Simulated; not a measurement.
# BeH2 (Ibam): Be_H (site 2), q = 0, part 2 of 2

Aim: the structure, spin and electronic states of Be_H (site 2) in BeH2 (Ibam) with charge 0. The model is a cell of 72 host atoms with 1 H taken out and 1 Be put in.

Plane-wave PAW DFT, PBEsol; relaxation and single points of a defect supercell.

So far: Set-up; Relaxation, PBEsol.

## Step 3: Single point

Level of this step: plane-wave PAW DFT, PBEsol; single point of a neutral defect supercell on the structure relaxed with PBEsol.

The relaxed structure is kept and the sampling changed to a 2×2×2 shifted mesh. This run also reports how far each state near the gap is spread, and the spin density at the nuclei.

The sampling is now a 2×2×2 shifted mesh.

The input, q0_M1.point/input.yaml:

```yaml
crystal:
  checkpoint: "../q0_M1.relax.run"
  host: checkpoint
basis:
  ecutwfc: 420
  xc_grid: 2
hamiltonian:
  xc: pbesol
kpoints:
  mp_grid: { grid: [2, 2, 2], shift: [0.5, 0.5, 0.5] }
magnetization:
  spin_polarized: true
  initial_magnetization: 1
  spin_locking: { lock_magnetization: hard }
scf:
  occupations: { method: fermi_dirac, width: 0.01 }
  max_iter: 80
output:
  forces: true
  eigenvalues: true
  charged_corrections:
    epsilon: [3.63, 3.74, 3.59]
    static_epsilon: [4.37, 5.16, 5.26]
    defect_position: [0.53931, 0.46069, 0.280419]
  eigenstates: { localisation: true }
  populations: true
  efg: {}
  band_densities: [{ bands: [v1, v1] }, { bands: [c1, c1] }]
  write_density: true
  write_potential: true
  volumetric_format: npy
checkpoint:
  read: "../q0_M1.relax.run"
  write: "../q0_M1.point.run"
  compress: false
  write_wavefunctions: false
  write_every: 100000
```

Command:

```console
$ dft run input.yaml --threads 4 --pin off --max-ram 7536MiB --backend cpu --events-out ev --progress --plain --runs-dir out
```

Numbers of over 12 decimals in the logs are rounded to 6 here.

Log:

```text
[...]
crystal.checkpoint: the structure is that of <dir>, a `relax` run, at its step 11: its result, under pbesol at a charge of 0 e; 72 atoms read, 0 with a starting moment; crystal.structure_sha256 for this input is
[...]
Crystal: 72 atoms, lattice volume = 527.207 Å³
Basis set: ecut = 420 eV, 10305 PW (Γ), exchange–correlation on 160×120×144 points (8 copies of the dense FFT grid, shifted against one another)
Bands: 121, of which v1, the nominal top of the filled ones, is band 49 counted from 1 (48 counted from 0)
Symmetry: 1 space group operations
[...]
k-points: 4 of 8 (time reversal used)
[...]
Stability of the state it starts from, as read at its close in the collinear treatment: not read negative (Ritz values of 1 − χ₀K, real part plus size of imaginary part, from 0.96 to 1.2, by its mixing steps under no symmetry); [...]
Starting moments: Σ|m| = 1 μB on 72 of 72 sites; this step starts from the density that it was given
[...]
iter 1 solved again at ethr=3.94e-6 eV; its pass at ethr=3.10e-3 eV (dr2=3.82e-3 eV) is discarded
[...]
SCF iter   7: F=-2993.845250 eV  HF=-2993.845250 eV  |F-HF|=5.41e-11  |Δ(HF+E_count)|=   3.08e-9  Δρ=7.12e-8 (↑7.12e-8 ↓6.56e-8)  dr2=1.33e-10  dr2_m=4.84e-12  M=1.000 μB ∫|m|=1.076 μB  ethr=4.73e-12  ⟨swp⟩=5.6  Hψ=2662  notcnv=0
SCF 1 converged in 7 iterations: F = -2993.845250 eV  dr2 = 1.33e-10
[...]
SCF converged after 7 iterations
[...]
Magnetization: 1.0000 μB (49.0000 up, 48.0000 down)
Absolute magnetization: 1.0770 μB (∫|ρ↑−ρ↓|, with the PAW one-centre terms)
[...]
Per-site moments (μB) at R_I (Å): [(-0.000152168, 0.591861), (0.00921953, 0.590130), (0.0001014, 0.590728), [... 69 left out ...]
Free energy (F): -2993.845250 eV
[...]
Internal energy: -2993.845250 eV  (E = F + TS)
E sigma→0 (E₀):  -2993.845250 eV
Fermi energy:    3.157671 (↑ 3.514113, ↓ 1.921804) eV
[...]
--- Forces (eV/Å), atoms counted from 1 ---
  atom   1  Be    -0.00276299     0.01448615     0.00270788
  atom   2  Be    -0.01556020    -0.00161729     0.01247299
  [... 11 atoms left out ...]
  atom  14  Be     0.01410588     0.11232471    -0.00996451
  [... 6 atoms left out ...]
  atom  21  Be    -0.04897359    -0.02506748    -0.00497134
  [... 1 atom left out ...]
  atom  23  Be    -0.03695359    -0.02394869    -0.02290302
  [... 15 atoms left out ...]
  atom  39  H      0.01958241     0.05982496     0.00198213
  [... 1 atom left out ...]
  atom  41  H      0.01200438     0.00899816     0.00106213
  [... 1 atom left out ...]
  atom  43  H      0.01427753    -0.00980365    -0.00408477
  [... 11 atoms left out ...]
  atom  55  Be     0.00308766    -0.02015834     0.00819743
  [... 8 atoms left out ...]
  atom  64  H     -0.01468047     0.02964290    -0.00812950
  [... 1 atom left out ...]
  atom  66  H     -0.02143300    -0.02920607     0.00603609
  [... 3 atoms left out ...]
  atom  70  H      0.00501699    -0.03039152     0.01091684
  [... 2 atoms left out ...]
  max |Σ_I F_I| component: 2.93e-6 eV/Å
--- PAW observables at the nuclei: V_zz in 10²¹ V/m², potentials from the cell's mean, atoms counted from 1 ---
  [... 26 lines on atoms farther from the defect left out ...]
  atom  14  Be V_zz =    -0.130367   η = 0.7958   by run symmetry: allowed
            electrostatic potential = -236.672127 V   contact ρ = 235.751432 e/Å³   contact ρ_s (e/Å³): all electrons +0.058023, valence +0.066741
  [... 12 lines on atoms farther from the defect left out ...]
  atom  21  Be V_zz =    +0.196136   η = 0.7170   by run symmetry: allowed
[...]
atom  23  Be V_zz =    -0.300966   η = 0.3356   by run symmetry: allowed
[...]
atom  39  H  V_zz =    -0.527304   η = 0.4811   by run symmetry: allowed
[...]
atom  41  H  V_zz =    +0.831176   η = 0.8641   by run symmetry: allowed
[...]
atom  43  H  V_zz =    +0.941344   η = 0.7362   by run symmetry: allowed
[...]
atom  55  Be V_zz =    +0.712581   η = 0.7108   by run symmetry: allowed
[...]
atom  64  H  V_zz =    -0.523610   η = 0.4797   by run symmetry: allowed
[...]
atom  66  H  V_zz =    +1.177730   η = 0.4766   by run symmetry: allowed
[...]
atom  70  H  V_zz =    +1.149529   η = 0.4869   by run symmetry: allowed
[...]
--- Band table (eV; the first three rows and the last of 8) ---
[...]
[... further k-points left out ...]
--- Löwdin populations: 72 sites ---
  site symbol       q [e]    m [muB]
     0     Be      0.5869     0.0000
     1     Be      0.5905     0.0207
  [... 11 atoms left out ...]
    13     Be      0.7809     0.0217
  [... 6 atoms left out ...]
    20     Be      0.6019     0.0033
  [... 1 atom left out ...]
    22     Be      0.8169     0.0432
  [... 15 atoms left out ...]
    38      H      1.5619     0.0002
  [... 1 atom left out ...]
    40      H      1.5705     0.0407
  [... 1 atom left out ...]
    42      H      1.5566     0.0080
  [... 11 atoms left out ...]
    54     Be      0.9778     0.0830
  [... 8 atoms left out ...]
    63      H      1.5568     0.0013
  [... 1 atom left out ...]
    65      H      1.5909    -0.0002
  [... 3 atoms left out ...]
    69      H      1.5876    -0.0002
  [... 2 atoms left out ...]
  spilling = 0.073099 (of n_electrons = 97.000000)
--- Band densities, each state counted as filled ---
  window                                       electrons  max residual (eV)  cut levels
  bands: [v1, v1]                    1.000000 + 1.000000             1.4e-4           0
  bands: [c1, c1]                    1.000000 + 1.000000             1.5e-4           0
```

The job ended after 47 s (4 threads of Arm Neoverse V1, shared host; peak memory 1.8 GiB; 3.1 min of CPU time).

Reading the cycles: dr2 is the Hartree energy of the density residual (eV), the measure of convergence; HF is the Harris–Foulkes estimate of the energy, which meets the free energy F at convergence.

Under PBEsol at a 2×2×2 shifted mesh the largest force component on this structure is 0.13 eV/Å, so it isn't at rest in these settings.

From eigenstates.tsv, first k-point; energies on the run's zero. The participation number counts the atoms that a state is spread over, of 72; bands count from 0.

| spin | band | energy (eV) | occupation | participation | largest share on | share |
| --- | --- | --- | --- | --- | --- | --- |
| down | 42 | -1.452 | 1.00 | 45.0 | H59 | 0.06 |
| down | 43 | -1.374 | 1.00 | 36.7 | H57 | 0.08 |
| down | 44 | -1.310 | 1.00 | 27.0 | H66 | 0.10 |
| down | 45 | -1.230 | 1.00 | 41.2 | H70 | 0.07 |
| down | 46 | -0.972 | 1.00 | 37.1 | H41 | 0.08 |
| down | 47 | 0.455 | 1.00 | 9.9 | Be55 | 0.21 |
| down | 48 | 3.343 | 0.00 | 19.8 | Be55 | 0.16 |
| down | 49 | 4.268 | 0.00 | 26.2 | Be55 | 0.11 |
| down | 50 | 4.652 | 0.00 | 57.8 | Be23 | 0.03 |
| down | 51 | 4.781 | 0.00 | 60.0 | H51 | 0.03 |
| down | 52 | 4.916 | 0.00 | 58.9 | H50 | 0.04 |
| up | 43 | -1.403 | 1.00 | 34.3 | H57 | 0.10 |
| up | 44 | -1.327 | 1.00 | 27.9 | H38 | 0.09 |
| up | 45 | -1.253 | 1.00 | 40.4 | H70 | 0.07 |
| up | 46 | -1.002 | 1.00 | 40.1 | H41 | 0.08 |
| up | 47 | 0.274 | 1.00 | 10.4 | Be55 | 0.21 |
| up | 48 | 2.854 | 1.00 | 16.6 | Be55 | 0.19 |
| up | 49 | 4.182 | 0.00 | 25.1 | Be55 | 0.12 |
| up | 50 | 4.559 | 0.00 | 48.8 | Be23 | 0.05 |
| up | 51 | 4.710 | 0.00 | 57.7 | H39 | 0.04 |
| up | 52 | 4.861 | 0.00 | 56.6 | H50 | 0.04 |
| up | 53 | 5.037 | 0.00 | 60.8 | H69 | 0.04 |

Under PBEsol at the first k-point of a 2×2×2 shifted mesh, the highest filled state is spin up, spread over 17 of 72 atoms, and the lowest empty one, 0.49 eV above it, is spin down, spread over 20 of 72 atoms.

Valence electrons by atom (Löwdin), nearest atoms first, with the excess over far atoms of the same element, which can also hold differences between inequivalent host sites (the log counts sites from 0):

| atom | distance from the centre (Å) | electrons | excess |
| --- | --- | --- | --- |
| Be55 | 1.09 | 0.978 | 0.399 |
| Be14 | 1.28 | 0.781 | 0.202 |
| Be23 | 1.61 | 0.817 | 0.238 |
| H66 | 2.22 | 1.591 | 0.007 |
| H70 | 2.24 | 1.588 | 0.004 |
| H41 | 2.35 | 1.570 | -0.013 |
| H43 | 2.35 | 1.557 | -0.027 |
| H39 | 2.37 | 1.562 | -0.022 |

The largest moments in the atoms' spheres: Be55 0.05, H53 0.02, H41 0.02, H60 0.01, H35 0.01, H58 0.01 μB.

Isotropic hyperfine couplings from the contact spin densities (Fermi contact term with core polarisation, no dipolar part), the largest:

| atom | isotope | distance from the centre (Å) | contact spin density (e/Å³) | A (MHz) |
| --- | --- | --- | --- | --- |
| H41 | 1H | 2.35 | 0.0853 | 56.5 |
| H53 | 1H | 3.88 | 0.0824 | 54.6 |
| H60 | 1H | 2.62 | 0.0673 | 44.6 |
| H35 | 1H | 2.60 | 0.0589 | 39.0 |
| Be55 | 9Be | 1.09 | 0.352 | -32.7 |
| H43 | 1H | 2.35 | 0.0378 | 25.0 |
| H52 | 1H | 4.36 | 0.0337 | 22.3 |
| H48 | 1H | 3.68 | 0.0231 | 15.3 |
| Be2 | 9Be | 3.95 | 0.123 | -11.4 |
| H33 | 1H | 2.52 | 0.0168 | 11.2 |

Spin density in the ab plane at fractional z = 0.280, through the centre, with atoms of Be and H within 0.45 Å of it.

Ten even steps from '0' (-0.004 e/Å³) to '9' (0.071 e/Å³), each cell a mean:
```
110000000000000000000000000000011
110000000000000000000000000000001
000000000000000000000000000000000
000000000000000000000000000000000
000000000000000000000000000000000
000000000110000000000000000000000
000000000111000000000000000000000
000000000011000110000000000000000
000000000001101111000000000000000
000000000000001222110000000000000
000000000000001332210000000000000
000000000000001222110000000000000
000000000000001111101100000000000
000000000000000000013321000000000
000000000000000000015863100000000
000000000000000000015996310000000
000000000000000000013797521000000
000000000000000000002467532100000
000000000000000000001245532100000
000000000000000000000123332110000
000000000000000000000011221100000
000000000000000000001110111100000
000000000000000000000111000000011
110000000000000000000011000000011
```
Columns run along a (11.6 Å), rows up along b (8.5 Å). Atoms in or near the plane, at fractional coordinates: Be at (0.63, 0.13), Be at (0.41, 0.59), Be at (0.11, 0.89), H at (0.16, 0.99), H at (0.35, 0.99), H at (0.96, 0.54), H at (0.96, 0.05), H at (0.54, 0.96), H at (0.15, 0.50), H at (0.72, 0.42), H at (0.35, 0.50).

Electrostatic potential energy in the ab plane at fractional z = 0.280, through the centre, with atoms of Be and H within 0.45 Å of it. With pseudopotentials it is smooth inside the atoms' cores, unlike the true potential.

Values in eV, 13 rows by 16 columns, each cell a mean:
```
-16 -17  -8   0   1  -3   2   1 -16  -6   5   3   1   4   5   2
 -5 -22  -5   3   2   3   5   5   3   2   5   6   4   3   6   5
  4  -2  -1   4   4   3   5   6   6   6   6   6   6   5   6   6
  5   3   1   3   3  -1   0   5   6   6   6   6   6   5   5   5
  3   3  -5  -5   2 -12 -22  -3   5   6   5   6   6   5   3   2
 -9  -4  -9 -12  -5 -10 -23 -17   3   4   4   5   5   5  -2  -6
-18 -10 -17  -1  -2 -17  -5  -7   1  -2  -1   1   3   5   4  -2
 -1  -3   2   4   5   4   4   4   4  -4 -11  -2  -4   4   5   4
  5   3   5   6   6   6   6   6   5   2  -5  -1  -1   2   5   5
  6   5   6   6   6   6   6   6   5   2   1   2   0  -2   2   5
  6   6   6   6   6   5   4   5   5  -1 -11  -2   2  -4  -2   4
  4   4   5   5   4   3   2   2   4   1 -19 -18   1   1  -5   1
 -2  -3 -12   3  -1 -11   0  -1  -7   3  -2 -11  -1   4   0  -2
```
Columns run along a (11.6 Å; values clipped at the 3rd and 97th percentile), rows up along b (8.5 Å). Atoms in or near the plane, at fractional coordinates: Be at (0.63, 0.13), Be at (0.41, 0.59), Be at (0.11, 0.89), H at (0.16, 0.99), H at (0.35, 0.99), H at (0.96, 0.54), H at (0.96, 0.05), H at (0.54, 0.96), H at (0.15, 0.50), H at (0.72, 0.42), H at (0.35, 0.50).

Valence density in the ab plane at fractional z = 0.280, through the centre, with atoms of Be and H within 0.45 Å of it. It is the smooth field of the valence electrons, not physical close to the nuclei.

Values in e/Å³, 13 rows by 16 columns, each cell a mean:
```
0.2 0.3 0.6 0.3 0.2 0.5 0.3 0.2 1.0 0.5 0.1 0.1 0.3 0.1 0.1 0.2
0.2 0.3 0.2 0.2 0.1 0.1 0.1 0.1 0.2 0.2 0.1 0.1 0.2 0.2 0.1 0.1
0.1 0.3 0.2 0.1 0.1 0.1 0.1 0.0 0.0 0.0 0.0 0.0 0.1 0.1 0.0 0.0
0.1 0.2 0.2 0.1 0.1 0.2 0.2 0.1 0.0 0.0 0.0 0.0 0.0 0.1 0.1 0.0
0.1 0.2 0.2 0.2 0.2 0.2 0.2 0.1 0.1 0.0 0.1 0.0 0.0 0.1 0.2 0.1
0.2 0.6 0.6 0.3 0.5 0.6 0.2 0.2 0.2 0.1 0.1 0.1 0.0 0.1 0.4 0.4
0.3 0.5 1.0 0.3 0.4 1.0 0.4 0.2 0.3 0.2 0.2 0.2 0.1 0.0 0.2 0.4
0.2 0.2 0.2 0.2 0.1 0.2 0.2 0.1 0.2 0.3 0.3 0.4 0.5 0.1 0.0 0.1
0.1 0.1 0.1 0.0 0.0 0.0 0.0 0.0 0.1 0.2 0.3 0.3 0.4 0.2 0.0 0.0
0.0 0.1 0.1 0.0 0.0 0.0 0.0 0.0 0.1 0.2 0.2 0.2 0.2 0.2 0.1 0.0
0.0 0.0 0.0 0.0 0.0 0.1 0.1 0.1 0.1 0.2 0.3 0.2 0.1 0.2 0.2 0.1
0.1 0.2 0.1 0.1 0.2 0.2 0.1 0.2 0.1 0.1 0.2 0.2 0.1 0.2 0.6 0.3
0.2 0.4 0.7 0.2 0.4 0.6 0.2 0.4 0.7 0.2 0.1 0.2 0.2 0.1 0.4 0.5
```
Columns run along a (11.6 Å), rows up along b (8.5 Å). Atoms in or near the plane, at fractional coordinates: Be at (0.63, 0.13), Be at (0.41, 0.59), Be at (0.11, 0.89), H at (0.16, 0.99), H at (0.35, 0.99), H at (0.96, 0.54), H at (0.96, 0.05), H at (0.54, 0.96), H at (0.15, 0.50), H at (0.72, 0.42), H at (0.35, 0.50).

From the caveats of place-levels on the PBEsol run of this state at a 2×2×2 shifted mesh, each cut to its opening words:

- charge 0 (1 μB): its alignment with the host at atomic sites is doubtful: the mean over the far sites moves by +0.0724 eV from their farther parts to their nearer, more than [...]
- charge 0 (1 μB): the far atoms show a dipole or second moment of the defect's charge, for which the correction takes or leaves out 0.067 eV: further moments aren't read, and [...]
- charge 0 (1 μB): its displacements don't fall off away from the defect: farther atoms stand 0.041 Å off the host's places

## Step 4: Summary of results

```yaml
charge: 0
total_moment: 1.00 μB, locked in the input
energy_gained_in_the_first_finished_relaxation_of_this_state_as_set_up: 7.75 eV, from the randomly displaced start
largest_displacement_from_the_ideal_sites: 1.09 Å
neighbours_of_be55: H 1.52, H 1.52, H 2.09, Be 2.10, Be 2.12, H 2.13 Å
move_of_be55_off_its_site: 1.09 Å
highest_filled_state_at_the_first_k_point: spin up, spread over 17 of 72 atoms
lowest_empty_state_at_the_first_k_point: 0.49 eV above it, spin down, spread over 20 of 72 atoms
largest_contact_hyperfine_coupling: 57 MHz (1H, H41)
```

In words: At charge 0 the cell relaxes by 7.75 eV from its start (a figure that depends in part on that start) in its first finished relaxation; after the last one (PBEsol) atoms stand up to 1.09 Å from the ideal sites; at the first k-point the highest filled state is spread over 17 of 72 atoms and the lowest empty one lies 0.49 eV above it. place-levels (PBEsol) holds charge 0 at 1 μB, and puts (+1/0) at 3.64 eV and (0/−1) at 4.04 eV above the valence top, with a gap of 4.83 eV. The energy fell by 7.750 eV from the randomly displaced start; against the sites as typed, Be55 ends farthest off, by 1.09 Å, once the mean shift is taken out. Be55 ends 1.09 Å from where it was put, so the defect's name tells the start alone. Limits: the images are only 8.0 Å apart; PBEsol makes the gap too small and tends to spread out bound carriers; force components of up to 0.13 eV/Å remain in a run at the final settings.

[Logs are printed without paths, hosts, clocks, repeated set-up lines and the standing remarks that a program may print on its own settings, such as how far it seeks lower states.]

[Hosts, paths, dates, database ids (printed as entryN), source tags and the programs' standing remarks are cut or masked in the printed files.]

[A defect's name tells the site on which it was built; relaxed atoms can leave that site.]

[For some hosts the program warned that the k-mesh of the response run may be too coarse for force constants and the static dielectric constant; such warnings are not shown here.]
